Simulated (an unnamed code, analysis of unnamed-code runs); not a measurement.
# Can an added electron hop between Ti atoms in BaTiO3 (R3m)?, part 2 of 2

Aim: the energy barrier that a trapped electron meets when it moves from one Ti atom to another one nearby in BaTiO3 (R3m). The model is a cell of 60 host atoms.

unnamed code; plane-wave PAW DFT, PBEsol+U; relaxation of all atoms of a supercell at fixed charge in a uniform background.

So far. Step 3 (The electron on the first site): The largest changes of the moments are 0.58 μB on Ti38, 0.03 μB on Ti37 and 0.03 μB on Ti9. The largest part sits on the chosen site. Step 4 (The electron on the second site): The largest changes of the moments are 0.58 μB on Ti7, 0.03 μB on Ti39 and 0.03 μB on Ti8. The largest part sits on the chosen site.

### Step 5. Points on the line between the two structures

All atoms move on the straight line between the two relaxed structures, 1.77 amu^1/2 Å long in mass-weighted terms. Each point starts from the state of the point before, once from either end, so that both localised states can be followed; the midpoint is also started with the carrier shared.

File A.x0500/input.yaml:

```yaml
crystal:
  lattice:
    - [-2.81729762, 4.87970257, 6.9248898]
    - [5.63459524, -5.0e-08, 6.92488976]
    - [5.63459524, 9.75940523, 7.0e-08]
  atoms:
    - { symbol: Ba, position: [-0.005454, -0.001319, 0.506356] }
    - { symbol: Ba, position: [-0.006192, 0.333898, 0.172108] }
[... 2 atom lines left out ...]
    - { symbol: Ba, position: [0.493298, 0.500436, 0.255879] }
[... 1 atom line left out ...]
    - { symbol: Ti, position: [0.242015, 0.25202, 0.383197] }
[... 13 atom lines left out ...]
    - { symbol: O, position: [0.247727, 0.749921, 0.368822] }
[... 4 atom lines left out ...]
    - { symbol: O, position: [0.247615, 0.414075, 0.454663] }
[... 11 atom lines left out ...]
    - { symbol: Ti, position: [0.243377, 0.583602, 0.549657], spin: 1.0 }
[... 5 atom lines left out ...]
    - { symbol: O, position: [0.501866, 0.491747, 0.498478] }
[... 15 atom lines left out ...]
    - { symbol: O, position: [0.747207, 0.9129, 0.704135] }
total_charge: -1
basis:
  ecutwfc: 420
  xc_grid: 2
hamiltonian:
  xc: pbesol
  hubbard: { sites: [{ species: Ti, l: d, u_eff: 4.0 }] }
kpoints:
  mp_grid: { grid: [1, 1, 1] }
magnetization:
  spin_polarized: true
  initial_magnetization: 1
  spin_locking: { lock_magnetization: hard }
scf:
  occupations: { method: fermi_dirac, width: 0.01 }
  max_iter: 120
  lower_state_search: "off"
output:
  forces: true
  eigenvalues: true
  eigenstates: { localisation: true }
  write_density: true
  write_potential: true
  volumetric_format: npy
checkpoint:
  read: "../A.x0375.run"
  write: "../A.x0500.run"
  compress: false
  write_wavefunctions: true
  write_every: 100000
```

Started as:

```sh
dft run input.yaml --threads 8 --pin off --max-ram 17899MiB --backend cpu --events-out ev --progress --plain --runs-dir out
```

Wall time 2 min (8 threads of Arm Neoverse V1, shared host); peak memory 2 GiB; 14 min of CPU time.

States next to the filling edge at the first k-point, on the run's own zero (eigenstates.tsv). The participation number counts the atoms that a state is spread over, of 60; bands count from 0.

| spin | band | energy (eV) | occupation | participation | largest share on | share |
| --- | --- | --- | --- | --- | --- | --- |
| down | 234 | 10.147 | 1.00 | 21.2 | O51 | 0.11 |
| down | 235 | 10.160 | 1.00 | 16.3 | O49 | 0.14 |
| down | 236 | 10.189 | 1.00 | 37.0 | O53 | 0.05 |
| down | 237 | 10.207 | 1.00 | 21.1 | O46 | 0.12 |
| down | 238 | 10.218 | 1.00 | 19.9 | O14 | 0.10 |
| down | 239 | 10.254 | 1.00 | 16.6 | O54 | 0.10 |
| down | 240 | 13.167 | 0.00 | 19.5 | Ti11 | 0.08 |
| down | 241 | 13.267 | 0.00 | 15.6 | Ti42 | 0.10 |
| down | 242 | 13.316 | 0.00 | 17.4 | Ti42 | 0.10 |
| down | 243 | 13.649 | 0.00 | 10.0 | Ti37 | 0.16 |
| down | 244 | 13.760 | 0.00 | 12.8 | Ti42 | 0.15 |
| up | 235 | 10.178 | 1.00 | 11.9 | O49 | 0.16 |
| up | 236 | 10.197 | 1.00 | 34.9 | O19 | 0.06 |
| up | 237 | 10.211 | 1.00 | 29.8 | O46 | 0.08 |
| up | 238 | 10.228 | 1.00 | 18.1 | O14 | 0.10 |
| up | 239 | 10.264 | 1.00 | 16.7 | O54 | 0.10 |
| up | 240 | 12.463 | 1.00 | 7.3 | Ti7 | 0.27 |
| up | 241 | 13.108 | 0.00 | 19.7 | Ti38 | 0.09 |
| up | 242 | 13.232 | 0.00 | 20.5 | Ti11 | 0.08 |
| up | 243 | 13.292 | 0.00 | 11.7 | Ti11 | 0.13 |
| up | 244 | 13.374 | 0.00 | 4.7 | Ti38 | 0.34 |
| up | 245 | 13.673 | 0.00 | 14.5 | Ti41 | 0.12 |

Under PBEsol+U (4 eV) at the zone centre alone, the highest filled state is spin up, spread over 7 of 60 atoms, and the lowest empty one, 0.65 eV above it, is spin up, spread over 20 of 60 atoms.

The largest moments in the atoms' spheres: Ti7 0.30, Ti38 0.24, Ti39 0.06, Ti9 0.06, Ti37 0.04, Ti8 0.04 μB.

Spin density in the ab plane at fractional z = 0.455, through the centre, with atoms of Ba and Ti and O within 0.45 Å of it.

Ten even steps from '_' (-0.05 e/Å³) to '@' (0.12 e/Å³), each cell a mean:
```
----------------------------------::::------------
----------------------------------::::::::--------
------------------------------------::::::--------
--------------------------------------------------
--------------------------------------------------
--------------------------------------------------
--------------------------------------------------
--------------------------------------------------
--------==++==------------------------------------
--------==++++------------------------------------
----------====--------::::::----------------------
----------------------::::::::--------------------
------::::....::--------::::::--------------------
--------::____..::------------------==------------
----------::____::----------------------------::::
::::--------::::::::--------------------------::::
::::------======------------------------------::::
::::------**@@##==------------------------------::
------------@@%%++--------------------------------
--------====--++==--------------------------------
----------==--------------------------------------
--------------------------------------------------
--------------------------------------------------
--------------------------------------------------
```
Columns run along a (8.9 Å), rows up along b (8.9 Å). Atoms in or near the plane, at fractional coordinates: Ba at (0.49, 0.83), Ti at (0.74, 0.42), O at (0.99, 0.33), O at (0.75, 0.91), O at (0.25, 0.41), O at (0.50, 0.49).

Electrostatic potential energy in the ab plane at fractional z = 0.455, through the centre, with atoms of Ba and Ti and O within 0.45 Å of it. With pseudopotentials it is smooth inside the atoms' cores, unlike the true potential.

Values in eV, 13 rows by 16 columns, each cell a mean:
```
-19 -14   5  13  14  10   1  -2   6  13  10 -22 -16  10  10  -6
  6   5  10  14  14   6 -16 -25 -19   2  13  -7 -23   2  14  11
 14  14  14  14  15  11  -8 -25 -27 -13   9  14  13  13  14  14
 13  14  13  11  11  13   9  -3 -11  -4  10  14  15  13  10  10
  9  13  12   7   4   9  13  13  11  11  13  14  14  13   9   5
  9  12  13  10   5   7  12   6   3  12   9   7  11  13  12   9
 13  14  12  -5   1  12  13   3 -17   2  -5 -21 -14   6  14  14
 14  15  10 -21 -26   4  15  15  12  11  -2 -25 -27 -13   9  10
 -7  12   8   2  -6   8  15  14  14  14  11  -2 -14  -7   5 -18
 -2  11   1 -10  -1  11  13  12  11  13  14  13  11  11  13   4
 13  13   9  -3  -3   9  13  12  10  11  13  14  14  14  11  11
 -6   7  13  12  10  12  14  14  13  12  13  14  15  12   1 -10
-25 -12   8  14  15  14  13  14  14  15  14  11  14  12  -1 -22
```
Columns run along a (8.9 Å; values clipped at the 3rd and 97th percentile), rows up along b (8.9 Å). Atoms in or near the plane, at fractional coordinates: Ba at (0.49, 0.83), Ti at (0.74, 0.42), O at (0.99, 0.33), O at (0.75, 0.91), O at (0.25, 0.41), O at (0.50, 0.49).

Valence density in the ab plane at fractional z = 0.455, through the centre, with atoms of Ba and Ti and O within 0.45 Å of it. It is the smooth field of the valence electrons, not physical close to the nuclei.

Ten steps, logarithmic in the rise over the least value, from '_' (0.0 e/Å³) to '@' (8.8 e/Å³), each cell a mean:
```
****++==..______..::----::..__::==##%%##==::::==++
++++==--..______::--++++==--::::==##@@@@**--..::==
------::..______::==++++++++--::--**%%@@##==::....
__..........____::==++++++++++--::--++##**==::____
______..::::......--++++++++++==....::----::..____
______..------::..::==++++++++==::................
........------::....::--==++==--::............::..
::......::------::......::--::::..::::::....::::::
::::......::----::....::::........::------::::::--
::........::::::::..::====--::....::--==--::::::::
........::::::::....--++****==::::::------::......
____..::==++==--....--++####**--==++**++--::..____
____..--++####**--..::==**##**==++%%@@%%++::......
::....--**%%@@%%++::..::--====--++%%@@@@##==------
==::..::==##@@%%**--..__..::::::--**@@@@%%++==++++
##==::..--++****++--..______......--**##**====**##
##**--::--======--::..________..::::------::--**##
**++--::==++==--::..............::----::....::--++
----::::--++++--::..............::------::....::--
::::....::====--::................::--::::......::
--::....::--==--::....................::....::----
++==::....::------........................::--++++
**++==::....::--::....________..::::::....::==++**
++**++--..__....::......______..--====--::..--++**
```
Columns run along a (8.9 Å), rows up along b (8.9 Å). Atoms in or near the plane, at fractional coordinates: Ba at (0.49, 0.83), Ti at (0.74, 0.42), O at (0.99, 0.33), O at (0.75, 0.91), O at (0.25, 0.41), O at (0.50, 0.49).

Free energies from the first end:

| started from | fraction | energy (eV) | moment change on Ti38 (μB) | on Ti7 (μB) |
| --- | --- | --- | --- | --- |
| first site | 0 | 0.000 | 0.58 | 0.00 |
| first site | 0.125 | 0.015 | 0.56 | 0.01 |
| first site | 0.25 | 0.060 | 0.53 | 0.01 |
| first site | 0.375 | 0.128 | 0.48 | 0.02 |
| first site | 0.5 | 0.193 | 0.24 | 0.30 |
| first site | 0.625 | 0.125 | 0.02 | 0.48 |
| second site | 0.875 | 0.015 | 0.01 | 0.56 |
| second site | 0.75 | 0.059 | 0.01 | 0.53 |
| second site | 0.625 | 0.125 | 0.02 | 0.48 |
| second site | 0.5 | 0.193 | 0.24 | 0.30 |
| second site | 0.375 | 0.128 | 0.48 | 0.02 |
| shared | 0.5 | 0.193 | 0.24 | 0.30 |
| second site | 1 | 0.000 | 0.00 | 0.58 |

### Step 6. What came out

| Quantity | Value |
| --- | --- |
| distance of the two sites without the carrier | 3.99 Å |

**Reading.** The highest point of the line lies 0.19 eV above the first end, but there the electron is shared and partly spread further, so this is no barrier of a single pair, which may be higher, and the image-charge term need not cancel. No run compares the localised electron with one spread in the band, so its binding is unknown. The program's search for lower electronic states was switched off in all runs, so that each state is followed; none is shown to be the lowest at its structure. No image-charge correction is applied; it nearly cancels along the line while the charge stays localised. Limits: sampling at the zone centre alone can move energies of charged and open-shell states by tenths of an eV or more in cells of this size; the images are only 8.9 Å apart; gap and trapping depend on the U chosen (Ti d 4.0 eV); spin–orbit coupling, which can matter with heavy atoms, is left out.

[Logs are printed without paths, hosts, clocks, repeated set-up lines and the standing remarks that a program may print on its own settings, such as how far it seeks lower states.]

[Hosts, paths, dates, database ids (printed as entryN), source tags and the programs' standing remarks are cut or masked in the printed files.]
